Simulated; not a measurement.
## Phonons of SnS (Pnma) against volume

Aim: how do the optical modes of SnS (Pnma) move with volume?

Method: DFT PBEsol+D3(BJ), scalar-relativistic, plane waves, PAW; PAW set soft_1.

Most raw output is cut from this account.

In doubt: the program warns that the response may not be converged on this k-mesh (step 5), which bears on the force constants and all frequencies.

**1. Starting point**

Symmetry: Pnma, No. 62, orthorhombic system. Conventional cell: a = 11.200 Å, b = 3.987 Å, c = 4.334 Å, α = 90.00°, β = 90.00°, γ = 90.00°. Nearest to S lie 3 Sn at 2.63 to 2.67 Å. Nearest to Sn lie 3 S at 2.63 to 2.67 Å. Farther neighbours and most contacts between anions are not listed.

**2. Relaxation**

The cell and atoms are relaxed, since residual forces and stress would shift the frequencies.

input.yaml

```yaml
crystal:
  lattice:
    - [11.2, 0.0, 0.0]
    - [0.0, 3.987, 0.0]
    - [0.0, 0.0, 4.334]
  atoms:
    - { symbol: S, position: [0.8508, 0.25, 0.4793] }
    - { symbol: S, position: [0.6492, 0.75, 0.9793] }
    - { symbol: S, position: [0.3508, 0.25, 0.0207] }
    - { symbol: S, position: [0.1492, 0.75, 0.5207] }
    - { symbol: Sn, position: [0.1194, 0.25, 0.1198] }
    - { symbol: Sn, position: [0.3806, 0.75, 0.6198] }
    - { symbol: Sn, position: [0.6194, 0.25, 0.3802] }
    - { symbol: Sn, position: [0.8806, 0.75, 0.8802] }
kpoints:
  mp_grid: { grid: [2, 6, 6] }
hamiltonian:
  xc: pbesol
  dispersion: d3bj
  pseudopotentials: { kind: paw, paw: { folder: soft_1 }, xc_functional: pbe }
scf:
  occupations: { method: gaussian, width: 0.02 }
output:
  forces: true
  stress: true
  eigenvalues: true
  write_density: true
  write_potential: true
  elf: true
  volumetric_format: npy
relax:
  adjacent_minimum: "off"
  f_tol: 0.005
  max_steps: 80
  cell: { stress_tol: 0.05 }
```

The run is started by

```bash
dft run input.yaml --threads 4 --pin off --max-ram 16384MiB --backend cpu --events-out ev --progress --plain --runs-dir out
```

The job ended after 13 s (4 threads of AMD EPYC 9R45, shared host; peak memory 0.72 GiB; 51 s of CPU time).

Step by step:

```
step  energy less that of the first step (eV)  largest force component (eV/Å)  pressure (GPa)  volume (Å³)
   1                                   0.0000                          0.0469           -2.83       193.53
   2                                  -0.0621                          0.1425            3.09       169.23
   3                                  -0.1569                          0.0541           -0.42       180.91
   4                                  -0.1403                          0.1546           -1.11       179.61
   5                                  -0.1683                          0.0316           -0.18       178.47
   6                                  -0.1697                          0.0161            0.02       177.73
   7                                  -0.1705                          0.0043           -0.01       177.82
  8*                                  -0.1691                          0.0041           -0.02       177.82
```

Relaxation steps marked * repeat the geometry before them on a plane-wave basis chosen anew for their cell, so energy and pressure can jump there. Relaxation step 4 was tried and not accepted.

The run keeps the 8 symmetry operations that it works with, so distortions that break them were not tested.

```
conventional cell, symmetrised  before   after  change
                         a (Å)  11.200  10.940  -2.3 %
                         b (Å)   3.987   3.957  -0.7 %
                         c (Å)   4.334   4.108  -5.2 %
              volume (Å³/atom)   24.19   22.23  -8.1 %
```

The atoms that moved most (Å, as changes of fractional coordinates times the final cell):

```
atom      dx     dy      dz  length
 Sn8   0.023  0.000   0.117   0.119
 Sn5  -0.023  0.000  -0.117   0.119
 Sn6   0.023  0.000  -0.117   0.119
 Sn7  -0.023  0.000   0.117   0.119
  S1   0.039  0.000  -0.005   0.040
  S2  -0.039  0.000  -0.005   0.040
  S4  -0.039  0.000   0.005   0.040
  S3   0.039  0.000   0.005   0.040
```

This step gave:

| Quantity | Value |
| --- | --- |
| pressure | -0.01767 GPa |
| gap on the k-mesh | 0.4234 eV |
| volume per atom | 22.23 Å³ |

Valence density in the ac plane at fractional y = 0.250, with atoms of S and Sn within 0.2 Å of it. It is the smooth field of the valence electrons, not physical close to the nuclei.

Ten steps, logarithmic in the rise over the least value, from '0' (0 e/Å³) to '9' (11 e/Å³), each cell a mean:
```
1356642234444420000000000000000
1123321123444310000000000111100
0011110012232100011110001232210
0000000000111000123332123444321
0000000000000001246763234444431
0000000000000001368985334424431
0112210000111001369996334544431
1235532112222111258875223444321
2468863223444311124542111222211
2589974334445421011211000011001
2479974345324421000000000000001
```
Columns run along a (10.9 Å), rows up along c (4.1 Å). Atoms in or near the plane, at fractional coordinates: S at (0.85, 0.48), S at (0.35, 0.02), Sn at (0.12, 0.09), Sn at (0.62, 0.41).

Electrostatic potential energy in the ac plane at fractional y = 0.250, with atoms of S and Sn within 0.2 Å of it. With pseudopotentials it is smooth inside the atoms' cores, unlike the true potential.

Ten even steps from '0' (-31 eV) to '9' (13 eV), each cell a mean:
```
8632237883000699999999999999999
9876678997435899999999999999999
9999999999889999999899999988999
9999999999999999986568998534799
9999999999999999843335886100389
9999999999999999627962784010179
9987789999999998628972686100389
9753357999889999734643788634799
8436525897446899863346899989999
8359944883000699988788999999999
8449834871010489999999999999999
```
Columns run along a (10.9 Å; values clipped at the 3rd and 97th percentile), rows up along c (4.1 Å). Atoms in or near the plane, at fractional coordinates: S at (0.85, 0.48), S at (0.35, 0.02), Sn at (0.12, 0.09), Sn at (0.62, 0.41).

ELF in the ac plane at fractional y = 0.250, with atoms of S and Sn within 0.2 Å of it. It is the smooth field of the valence electrons, not physical close to the nuclei.

Ten even steps from '0' (0.00) to '9' (0.87), each cell a mean:
```
5532233588437972000000000000002
3544332368999841001100001333211
1233211136776410133321125787531
0001000012332112454432258989862
1000000000010014542223379734885
1011110000000014530002379501896
1122221012332114420002379736995
2332222236887422431012258999972
3420022379999842233222125788631
4310012489548972122221101233112
5410013598104983001110000000013
```
Columns run along a (10.9 Å), rows up along c (4.1 Å). Atoms in or near the plane, at fractional coordinates: S at (0.85, 0.48), S at (0.35, 0.02), Sn at (0.12, 0.09), Sn at (0.62, 0.41).

In this step the volume went from 24.19 to 22.23 Å³/atom.

**3. Relaxation**

The relaxation is repeated from its end, on the mesh and smearing that suit the cell and gap now reached.

input.yaml, the sections that differ from step 2:

```yaml
crystal:
  lattice:
    - [10.9397411101, 0.0, 0.0]
    - [0.0, 3.957157058, 0.0]
    - [0.0, 0.0, 4.1075616246]
  atoms:
    - { symbol: S, position: [0.854383885, 0.25, 0.4781173212] }
    - { symbol: S, position: [0.645616115, 0.75, 0.9781173212] }
    - { symbol: S, position: [0.354383885, 0.25, 0.0218826788] }
    - { symbol: S, position: [0.145616115, 0.75, 0.5218826788] }
    - { symbol: Sn, position: [0.1173055674, 0.25, 0.0912852432] }
    - { symbol: Sn, position: [0.3826944326, 0.75, 0.5912852432] }
    - { symbol: Sn, position: [0.6173055674, 0.25, 0.4087147568] }
    - { symbol: Sn, position: [0.8826944326, 0.75, 0.9087147568] }
kpoints:
  mp_grid: { grid: [4, 8, 8] }
# hamiltonian, scf, output, relax: as in step 2
```

It took 19 s on 4 threads; peak memory 0.89 GiB; 73 s of CPU time.

Relaxation path:

```
step  energy less that of the first step (eV)  largest force component (eV/Å)  pressure (GPa)  volume (Å³)
   1                                   0.0000                          0.0258           -0.09       177.82
   2                                   0.0031                          0.0449            0.35       175.81
   3                                  -0.0011                          0.0038            0.02       177.17
   4                                  -0.0010                          0.0100            0.01       177.26
   5                                  -0.0011                          0.0032            0.02       177.21
  6*                                  -0.0010                          0.0032            0.02       177.21
```

Relaxation steps marked * repeat the geometry before them on a plane-wave basis chosen anew for their cell, so energy and pressure can jump there. Relaxation steps 2, 4 were tried and not accepted.

The run keeps the 8 symmetry operations that it works with, so distortions that break them were not tested.

```
conventional cell, symmetrised  before   after  change
                         a (Å)  10.940  10.905  -0.3 %
                         b (Å)   3.957   3.954  -0.1 %
                         c (Å)   4.108   4.110  +0.1 %
              volume (Å³/atom)   22.23   22.15  -0.3 %
```

The atoms that moved most (Å, as changes of fractional coordinates times the final cell):

```
atom      dx     dy      dz  length
  S3   0.009  0.000   0.009   0.013
  S4  -0.009  0.000   0.009   0.013
  S2  -0.009  0.000  -0.009   0.013
  S1   0.009  0.000  -0.009   0.013
 Sn6   0.001  0.000   0.006   0.006
 Sn8   0.001  0.000  -0.006   0.006
 Sn5  -0.001  0.000   0.006   0.006
 Sn7  -0.001  0.000  -0.006   0.006
```

Numbers from this step:

```yaml
pressure: 0.01568 GPa
gap_on_the_k_mesh: 0.4468 eV
volume_per_atom: 22.15 Å³
```

In this step the volume went from 22.23 to 22.15 Å³/atom.

**4. Tight relaxation**

Phonons need small forces and stress, so the relaxation is finished with tight tolerances on 4×8×8 k points.

input.yaml

```yaml
crystal:
  lattice:
    - [10.9052878767, 0.0, 0.0]
    - [0.0, 3.9535439703, 0.0]
    - [0.0, 0.0, 4.1101939401]
  atoms:
    - { symbol: S, position: [0.8552478388, 0.25, 0.4759666748] }
    - { symbol: S, position: [0.6447521612, 0.75, 0.9759666748] }
    - { symbol: S, position: [0.3552478388, 0.25, 0.0240333252] }
    - { symbol: S, position: [0.1447521612, 0.75, 0.5240333252] }
    - { symbol: Sn, position: [0.1172433573, 0.25, 0.0927083826] }
    - { symbol: Sn, position: [0.3827566427, 0.75, 0.5927083826] }
    - { symbol: Sn, position: [0.6172433573, 0.25, 0.4072916174] }
    - { symbol: Sn, position: [0.8827566427, 0.75, 0.9072916174] }
kpoints:
  mp_grid: { grid: [4, 8, 8] }
hamiltonian:
  xc: pbesol
  dispersion: d3bj
  pseudopotentials: { kind: paw, paw: { folder: soft_1 }, xc_functional: pbe }
scf:
  occupations: { method: fixed }
output:
  forces: true
  stress: true
  eigenvalues: true
relax:
  adjacent_minimum: "off"
  f_tol: 0.001
  max_steps: 60
  cell: { stress_tol: 0.01 }
```

Run time: 14 s. Hardware: 4 threads; peak memory 0.86 GiB.

Little changed from the start: no atom moved by 0.005 Å and no cell edge by 0.1 %.

Numbers from this step:

```yaml
pressure: -0.003057 GPa
gap_on_the_k_mesh: 0.4507 eV
volume_per_atom: 22.16 Å³
```

The largest force component left is 0.78 meV/Å and the pressure is -0.003 GPa, within the tolerances set. The cell now holds 22.16 Å³/atom.

**5. Zone-centre response at rest**

The modes at rest are the reference of the series, and the response to a field gives the dielectric tensor and the Born charges.

input.yaml, the sections that differ from step 4:

```yaml
crystal:
  lattice:
    - [10.9044658275, 0.0, 0.0]
    - [0.0, 3.9532612311, 0.0]
    - [0.0, 0.0, 4.1119430884]
  atoms:
    - { symbol: S, position: [0.8552813395, 0.25, 0.4758200643] }
    - { symbol: S, position: [0.6447186605, 0.75, 0.9758200643] }
    - { symbol: S, position: [0.3552813395, 0.25, 0.0241799357] }
    - { symbol: S, position: [0.1447186605, 0.75, 0.5241799357] }
    - { symbol: Sn, position: [0.1171935832, 0.25, 0.0931476315] }
    - { symbol: Sn, position: [0.3828064168, 0.75, 0.5931476315] }
    - { symbol: Sn, position: [0.6171935832, 0.25, 0.4068523685] }
    - { symbol: Sn, position: [0.8828064168, 0.75, 0.9068523685] }
output:
  eigenvalues: true
phonons:
  method: dfpt
  dielectric: true
  rigid_motions: translations
# kpoints, hamiltonian, scf: as in step 4
# relax: removed
```

It took 2.7 min on 4 threads; peak memory 4.8 GiB.

Numbers from this step:

* sum-rule residual before enforcement: 5.62e-5 eV/Å²
* miss of the charge sum rule: 0.03191 e
* estimated error of the dielectric tensor: 180.0
* estimated error of the Born charges: 31.69 e
* point group: mmm
* highest optical mode at the zone centre (no LO-TO term): 279.0 cm⁻¹
* lowest optical zone-centre mode: 37.47 cm⁻¹
* mean high-frequency dielectric constant: 23.06
* largest Born charge (third of the trace): -4.302 e
* mean static dielectric constant: 60.73
* top of the zone-centre spectrum with the field: 279.0 cm⁻¹

Without the LO-TO term. Patterns of degenerate modes are one choice out of their space. Modes at Γ, with each element's share of the kinetic energy:

```
mode  frequency (cm⁻¹)  symmetry  S %  Sn %
   1               0.0  acoustic   21    79
   2               0.0  acoustic   21    79
   3               0.0  acoustic   21    79
   4              37.5        Ag    8    92
   5              52.2        Au    4    96
   6              55.0       B3g   16    84
   7              61.4       B3u    8    92
   8              69.6       B2g    7    93
   9              70.3       B1g    5    95
  10              84.4       B2g   18    82
  11             100.5        Ag   21    79
  12             100.9       B1u   13    87
  13             128.0       B2u   79    21
  14             159.7       B3g   84    16
  15             163.9       B1u   75    25
  16             182.1       B3u   79    21
  17             184.4        Ag   80    20
  18             190.7        Au   96     4
  19             208.8       B3u   92     8
  20             209.5       B1g   95     5
  21             219.4       B2g   94     6
  22             231.3       B1u   91     9
  23             236.1        Ag   91     9
  24             279.0       B2g   82    18
```

Displacements in mode 4 (37.5 cm⁻¹), the largest set to 1:
```
S1   0.07  0.00  0.60
S2  -0.07  0.00  0.60
S3   0.07  0.00 -0.60
S4  -0.07  0.00 -0.60
Sn5  0.23  0.00 -1.00
Sn6 -0.23  0.00 -1.00
Sn7  0.23  0.00  1.00
Sn8 -0.23  0.00  1.00
```

Displacements in mode 12 (100.9 cm⁻¹), the largest set to 1:
```
S1   0.63  0.00 -0.40
S2  -0.63  0.00 -0.40
S3  -0.63  0.00 -0.40
S4   0.63  0.00 -0.40
Sn5 -1.00  0.00  0.11
Sn6  1.00  0.00  0.11
Sn7  1.00  0.00  0.11
Sn8 -1.00  0.00  0.11
```

High-frequency dielectric tensor, which the program warns is not settled by the k meshes in reach. Tensor:

```
       x      y      z
x  19.96      0      0
y      0  28.21      0
z      0      0  21.01
```

Static dielectric tensor, which the program warns is not settled by the k meshes in reach. Tensor:

```
       x      y      z
x  42.43      0      0
y      0  89.67      0
z      0      0  50.07
```

Optical modes at the zone centre, without and with the macroscopic field of the longitudinal modes; each column is sorted by frequency, so a row need not hold one and the same mode. Modes with and without the field, by row:

```
rank among optical modes  no field (cm⁻¹)  q along (1, 0, 0) (cm⁻¹)  q along (0, 1, 0) (cm⁻¹)  q along (0, 0, 1) (cm⁻¹)
                       1             37.5                      37.5                      37.5                      37.5
                       2             52.2                      52.2                      52.2                      52.2
                       3               55                        55                        55                        55
                       4             61.4                      61.5                      61.4                      61.4
                       5             69.6                      69.6                      69.6                      69.6
                       6             70.3                      70.3                      70.3                      70.3
                       7             84.4                      84.4                      84.4                      84.4
                       8            100.5                     100.5                     100.5                     100.5
                       9            100.9                     100.9                     100.9                       104
                      10              128                       128                     159.7                       128
                      11            159.7                     159.7                     163.9                     159.7
                      12            163.9                     163.9                     182.1                     182.1
                      13            182.1                     184.4                     184.4                     184.4
                      14            184.4                     190.7                     190.7                     190.7
                      15            190.7                     208.3                     208.8                     208.8
                      16            208.8                     209.5                     209.5                     209.5
                      17            209.5                     219.4                     219.4                     219.4
                      18            219.4                     231.3                     228.2                     224.6
                      19            231.3                     236.1                     231.3                     236.1
                      20            236.1                     265.6                     236.1                     252.8
                      21              279                       279                       279                       279
```

Born charge (rows field, columns displacement) (e), principal values of the symmetric part by kind of site:

```
atom  atoms with these values    low  middle   high   mean
  S1                        4  -4.79   -4.56  -3.57  -4.30
 Sn5                        4   3.90    4.22   4.79   4.30
```

In full for Sn5:

```
 4.08  0.00  0.13
 0.00  4.79  0.00
-0.45  0.00  4.04
```

Transverse modes. Infrared lines, with heights relative to the strongest:

```
position (cm⁻¹)  lines merged  relative intensity
             38             1                 0.0
             52             1                 0.0
             55             1                 0.0
             61             1                 0.1
             70             2                 0.0
             84             1                 0.0
            100             1                 0.0
            101             1                 4.0
            128             1                 100
            160             1                 0.0
            164             1                  66
            182             1                  73
            184             1                 0.0
            191             1                 0.0
            209             1                 0.9
            210             1                 0.0
            219             1                 0.0
            231             1                 2.5
            236             1                 0.0
            279             1                 0.0
```

Before it was imposed, the acoustic sum rule was missed by 5.6e-5 eV/Å² and the charge sum rule by 0.032 e. The charge miss is large and points to the mesh or the basis. The lowest optical mode is real, 37.5 cm⁻¹.

The log warns of the k mesh: “the force constants stand on the 4×8×8 k-mesh, whose period is 4.63 times the interband length at k = (0.0000, 0.2500, 0.0000), direct gap 1.040 eV, under 14: take them and everything formed from them as unconverged”. So the frequencies of this run count as unconverged too.

(Continued in part 2 of 3.)

[Logs are printed without paths, hosts, clocks, repeated set-up lines and the standing remarks that a program may print on its own settings, such as how far it seeks lower states.]

[Hosts, paths, dates, database ids (printed as entryN), source tags and the programs' standing remarks are cut or masked in the printed files.]
